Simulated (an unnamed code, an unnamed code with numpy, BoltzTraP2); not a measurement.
# Band extrema and thermoelectric coefficients of GaAs, part 2 of 3

Aim: where do the bands of GaAs have their extrema, how heavy are electrons and holes, and what Seebeck coefficient follows?

unnamed code; DFT PBEsol, scalar-relativistic, plane waves, PAW.

So far, gap on the ground-state mesh (eV): step 2 (a first look on a coarse mesh) 0.439; step 3 (k-mesh 12×12×12, smearing width 0.02 eV) 0.442; step 7 (k-mesh 12×12×12, smearing width 0.01 eV, other band count) 0.442.

## Step 8: Boltzmann transport at constant relaxation time

Boltzmann transport with one relaxation time: doping only moves the chemical potential, and τ drops out of the Seebeck and Hall coefficients.

This step: DFT PBEsol, scalar-relativistic, plane waves, PAW (unnamed code with numpy post-processing).

This step gave:

```yaml
hole_density_of_states_mass_at_300_k: 1.13 m_e, all valleys
electron_density_of_states_mass_at_300_k: 0.0414 m_e, all valleys; rough where light
gap_used: 0.4422 eV
```

Rigid bands, constant relaxation time; rows that the mesh does not resolve are left out; x, y and z agree. Transport, by row:

```
T (K)  doping (cm^-3, + holes)  mu - E_VBM (eV)  S x (uV/K)  sigma/tau x (1/(Ω m s))  kappa_e/tau x (W/(m K s))  S² sigma/tau x (W/(m K² s))  R_H, B along z (cm³/C)  Lorenz number (1e-8 V²/K²)  conductivity mass (m_e)  minority/majority carriers  mean S with tau ~ 1/DOS (uV/K)
  300                 -1.00e21            1.351       -29.8                  1.34e20                    1.00e15                      1.19e11                 -0.0051                        2.49                     0.21                    6.20e-25                            17.7
  300                 -3.00e20            1.132         -43                  5.13e19                    3.65e14                      9.49e10                 -0.0178                        2.37                    0.165                    9.60e-21                           -17.3
  300                 -1.00e20            1.012       -68.9                  2.07e19                    1.54e14                      9.82e10                 -0.0581                        2.47                    0.136                    3.00e-18                            29.4
  300                 -3.00e19           0.9187       -60.7                  8.38e18                    8.11e13                      3.09e10                  -0.212                        3.23                    0.101                    3.70e-16                            59.8
  300                  1.00e17           0.1475       735.8                  7.61e15                    4.43e10                       4.12e9                      78                        1.94                     0.37                     2.40e-5                           642.3
  300                  1.00e18           0.0877         538                  7.62e16                    4.27e11                      2.20e10                     7.8                        1.87                     0.37                     2.30e-7                           474.1
  300                  3.00e18           0.0588       443.7                  2.29e17                    1.28e12                      4.51e10                    2.59                        1.86                    0.369                     2.50e-8                             381
  300                  1.00e19           0.0258       341.3                  7.71e17                    4.28e12                      8.98e10                   0.763                        1.85                    0.366                     2.10e-9                           281.9
  300                  3.00e19          -0.0076       249.8                  2.36e18                    1.29e13                      1.47e11                   0.244                        1.82                    0.358                    2.00e-10                           199.6
  300                  1.00e20          -0.0545       152.9                  8.17e18                    4.49e13                      1.91e11                  0.0671                        1.83                    0.345                    9.60e-12                           123.4
  300                  3.00e20           -0.126        76.3                  2.42e19                    1.55e14                      1.41e11                  0.0203                        2.13                    0.349                    2.00e-13                            53.5
  300                  1.00e21          -0.2809        36.7                  7.13e19                    5.10e14                      9.58e10                 0.00569                        2.38                    0.395                    1.50e-16                            19.1
  600                 -1.00e21            1.333       -57.6                  1.31e20                    1.97e15                      4.34e11                -0.00517                         2.5                    0.215                    6.00e-13                            12.1
  600                 -3.00e20            1.119       -83.2                  5.00e19                    7.06e14                      3.46e11                  -0.018                        2.35                    0.169                    1.30e-10                            -4.9
  600                 -1.00e20           0.9871      -118.2                  2.00e19                    3.19e14                      2.80e11                 -0.0596                        2.65                    0.141                     4.90e-9                            70.9
  600                 -3.00e19           0.8691      -112.1                  8.10e18                    1.75e14                      1.02e11                  -0.219                        3.61                    0.104                     1.60e-7                            36.3
  600                 -1.00e19           0.7332       -85.4                  3.84e18                    7.10e13                      2.80e10                  -0.653                        3.08                   0.0734                     6.60e-6                           -24.6
  600                 -1.00e18           0.4873      -190.8                  5.45e17                    7.19e12                      1.99e10                   -6.29                         2.2                   0.0521                      0.0076                          -152.7
  600                  1.00e17           0.3272      -111.7                  5.28e16                    8.88e12                       6.58e8                   -48.5                          28                        -                        0.41                          -363.7
  600                  1.00e18           0.2346         522                  8.66e16                    6.07e12                      2.36e10                    2.28                        11.7                    0.329                       0.012                          -392.9
  600                  3.00e18            0.178       509.3                  2.39e17                    4.31e12                      6.20e10                    2.02                        3.01                    0.354                      0.0013                           -30.3
  600                  1.00e19           0.1146       416.1                  7.90e17                    8.64e12                      1.37e11                   0.654                        1.82                    0.357                     1.20e-4                           294.8
  600                  3.00e19           0.0544         323                  2.37e18                    2.47e13                      2.47e11                   0.217                        1.73                    0.357                     1.20e-5                           271.8
  600                  1.00e20          -0.0196       222.1                  7.90e18                    8.46e13                      3.90e11                  0.0634                        1.78                    0.356                     8.80e-7                           183.1
  600                  3.00e20          -0.1092       137.3                  2.32e19                    2.74e14                      4.38e11                  0.0201                        1.97                    0.364                     5.20e-8                           101.8
  600                  1.00e21          -0.2727        72.1                  7.05e19                    9.52e14                      3.67e11                 0.00552                        2.25                    0.399                    6.60e-10                            41.6
  900                 -3.00e20            1.093      -122.1                  4.78e19                    1.05e15                      7.13e11                 -0.0185                        2.44                    0.177                     4.60e-7                            24.9
  900                 -1.00e20           0.9467      -159.8                  1.91e19                    4.93e14                      4.87e11                 -0.0619                        2.87                    0.148                     9.10e-6                            53.1
  900                 -3.00e19           0.8067      -166.8                  7.48e18                    2.59e14                      2.08e11                  -0.232                        3.85                    0.113                     1.80e-4                             1.3
  900                 -1.00e19           0.6735      -161.8                  3.35e18                    1.18e14                      8.77e10                  -0.705                        3.92                   0.0844                      0.0031                           -56.9
  900                 -1.00e18           0.4613      -195.2                  6.91e17                    4.76e13                      2.63e10                   -4.12                        7.64                        -                        0.32                          -177.9
  900                 -1.00e17           0.4184      -154.9                  4.85e17                    5.75e13                      1.16e10                   -5.43                        13.2                        -                        0.89                          -212.2
  900                  1.00e17            0.409      -136.9                  4.52e17                    6.06e13                       8.48e9                   -5.63                        14.9                        -                        0.89                          -220.1
  900                  1.00e18           0.3703       -17.2                  3.64e17                    7.27e13                       1.08e8                   -5.44                        22.2                        -                        0.35                          -252.9
  900                  3.00e18           0.3115       250.6                  3.73e17                    7.29e13                      2.34e10                   -1.97                        21.7                        -                        0.08                          -296.8
  900                  1.00e19            0.223       417.4                  8.12e17                    4.40e13                      1.42e11                   0.355                        6.01                     0.35                      0.0086                            -257
  900                  3.00e19           0.1356       365.8                  2.31e18                    4.73e13                      3.09e11                   0.195                        2.28                    0.367                     9.40e-4                              59
  900                  1.00e20           0.0327       269.3                  7.60e18                    1.26e14                      5.51e11                  0.0605                        1.84                    0.371                     7.50e-5                           194.8
  900                  3.00e20          -0.0792       182.1                  2.23e19                    3.85e14                      7.41e11                  0.0196                        1.91                    0.379                     5.90e-6                           136.5
  900                  1.00e21          -0.2581       103.9                  6.93e19                    1.33e15                      7.48e11                 0.00538                        2.13                    0.406                     1.80e-7                            64.7
```

Mean of the diagonal. The Seebeck coefficient by p-type doping:

```
p-type doping (cm^-3)  300 K (μV/K)  600 K (μV/K)  900 K (μV/K)
               1.0e17           736          -112          -137
               1.0e18           538           522         -17.2
               3.0e18           444           509           251
               1.0e19           341           416           417
               3.0e19           250           323           366
               1.0e20           153           222           269
               3.0e20          76.3           137           182
               1.0e21          36.7          72.1           104
```

Table of density of states by energy, zero at the valence-band maximum; read off at these points:

```
energy (eV)  density of states (states/eV/cell)
      -1.50                                1.38
      -1.42                                1.34
      -1.40                                1.20
      -1.34                                1.32
      -1.30                                1.25
      -1.20                                1.28
      -1.16                                1.33
      -1.10                               0.999
      -1.00                               0.749
      -0.90                               0.693
      -0.80                               0.588
      -0.70                               0.542
      -0.60                               0.481
      -0.50                               0.368
      -0.40                               0.339
      -0.30                               0.264
      -0.20                               0.216
      -0.10                               0.142
       0.00                               0.012
       0.10                                   0
       0.20                                   0
       0.30                                   0
       0.40                                   0
       0.50                               0.001
       0.60                                   0
       0.70                             0.00100
       0.80                               0.004
       0.90                               0.008
       1.00                               0.064
       1.10                               0.094
       1.20                              0.0970
       1.30                               0.167
       1.40                               0.336
       1.50                               0.459
       1.60                               0.591
       1.70                               0.793
       1.80                               0.853
       1.90                               0.906
```

The hot, lightly doped rows show conduction by both carriers. Its onset is set by the gap, which a semilocal level does not get right.

Settings: bands on 20×20×20 points, 1607 star functions (5 a point), sums on 120×120×120; no shift of the gap.

The thermal density-of-states mass of electrons, 0.041 mₑ, differs from 0.026 mₑ from the curvature and the valley count: the sum on the mesh is rough for so light a band.

## Step 9: BoltzTraP2

A public code on the same bands checks the own sums.

This step: DFT PBEsol, scalar-relativistic, plane waves, PAW; rigid bands, constant relaxation time (BoltzTraP2 26.3.1).

Run with:

```sh
> btp2 -vv -n 4 interpolate -m 8 -e -0.1 -E 0.1 boltztrap.boltztrap
> btp2 -vv -n 4 integrate interpolation.bt2 250:800:250
```

Run time: 9.9 s. Hardware: 4 threads of Intel Xeon Platinum 8488C (Sapphire Rapids), shared host; peak memory 0.63 GiB; 12 s of CPU time.

(Continued in part 3 of 3.)

[Launcher and loader lines and one remark on files are left out of these logs.]

[Logs are printed without paths, hosts, clocks, repeated set-up lines and the standing remarks that a program may print on its own settings, such as how far it seeks lower states.]

[Hosts, paths, dates, database ids (printed as entryN), source tags and the programs' standing remarks are cut or masked in the printed files.]
